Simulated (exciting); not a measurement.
Two BSE runs for the Bi L₃ edge of BiF3, space group Fm-3m. Run A: exciting, all-electron LAPW+lo, LDA, exchange and screened direct term (singlet BSE), 4×4×4 shifted k points, 19 conduction bands, |G+q| up to 3 bohr⁻¹ (2 in the exchange term), full RPA screening with nempty = 41, Lorentzian half width 2.99 eV. Run B differs in one setting: k mesh, kernel cutoff, basis, band set, screening or width.

Energy from the Kohn–Sham onset, core level to the lowest empty state found on the meshes used; one zero for both, scaled to A's maximum:

```csv
E (eV),A,B
-12.0,0.03,0.07
-11.5,0.03,0.08
-11.0,0.03,0.08
-10.5,0.03,0.08
-10.0,0.03,0.09
-9.5,0.04,0.09
-9.0,0.04,0.09
-8.5,0.04,0.10
-8.0,0.04,0.10
-7.5,0.04,0.11
-7.0,0.05,0.11
-6.5,0.05,0.12
-6.0,0.05,0.12
-5.5,0.06,0.13
-5.0,0.06,0.13
-4.5,0.06,0.14
-4.0,0.07,0.15
-3.5,0.07,0.15
-3.0,0.08,0.16
-2.5,0.08,0.17
-2.0,0.09,0.18
-1.5,0.10,0.19
-1.0,0.11,0.20
-0.5,0.12,0.21
0.0,0.13,0.22
0.5,0.14,0.23
1.0,0.16,0.25
1.5,0.17,0.26
2.0,0.19,0.27
2.5,0.21,0.29
3.0,0.24,0.30
3.5,0.27,0.32
4.0,0.31,0.33
4.5,0.36,0.35
5.0,0.41,0.36
5.5,0.48,0.38
6.0,0.56,0.40
6.5,0.64,0.41
7.0,0.74,0.42
7.5,0.83,0.44
8.0,0.90,0.45
8.5,0.96,0.46
9.0,0.99,0.47
9.5,1.00,0.47
10.0,0.99,0.48
10.5,0.96,0.48
11.0,0.93,0.48
11.5,0.89,0.48
12.0,0.85,0.48
12.5,0.82,0.48
13.0,0.78,0.48
13.5,0.76,0.47
14.0,0.73,0.46
14.5,0.71,0.46
15.0,0.69,0.45
15.5,0.66,0.44
16.0,0.64,0.43
16.5,0.61,0.42
17.0,0.58,0.41
17.5,0.55,0.39
18.0,0.51,0.38
```

Question: Which is the likeliest?

The half width (eV) from 2.99 to 8.97. Against run A the r.m.s. difference is 44 %. The highest maximum lies at 11.3 eV (0.48), against 9.4 eV (1.00). Only the width of each line changes; the area stays. A table step wider than the lines misses their tops. Other settings could leave a like mark; this is the change that was made.

Measured cost of this study's runs, whether or not they are used above (exciting, LDA, LAPW, BiF3, 4 atoms, k-mesh 4×4×4), on shared hosts:

| run | empty bands | hardware | runs | wall time |
| --- | --- | --- | --- | --- |
| SCF | – | 2 MPI ranks of Arm Neoverse V1 | 2 | 26 to 27 s each |
| core-level BSE | 19 | 2 MPI ranks of Arm Neoverse V1 | 1 | 24 min |
| core-level BSE, from stored matrix elements | 19 | 2 threads of Arm Neoverse V1 | 1 | 1.7 min |

Each time is that of one step. Some steps read the files of earlier runs, which need not all be listed here.

[Banner, clock and machine lines of the logs are left out without a mark of their own.]

[Logs are printed without paths, hosts, clocks, repeated set-up lines and the standing remarks that a program may print on its own settings, such as how far it seeks lower states.]

[Hosts, paths, dates, database ids (printed as entryN), source tags and the programs' standing remarks are cut or masked in the printed files.]
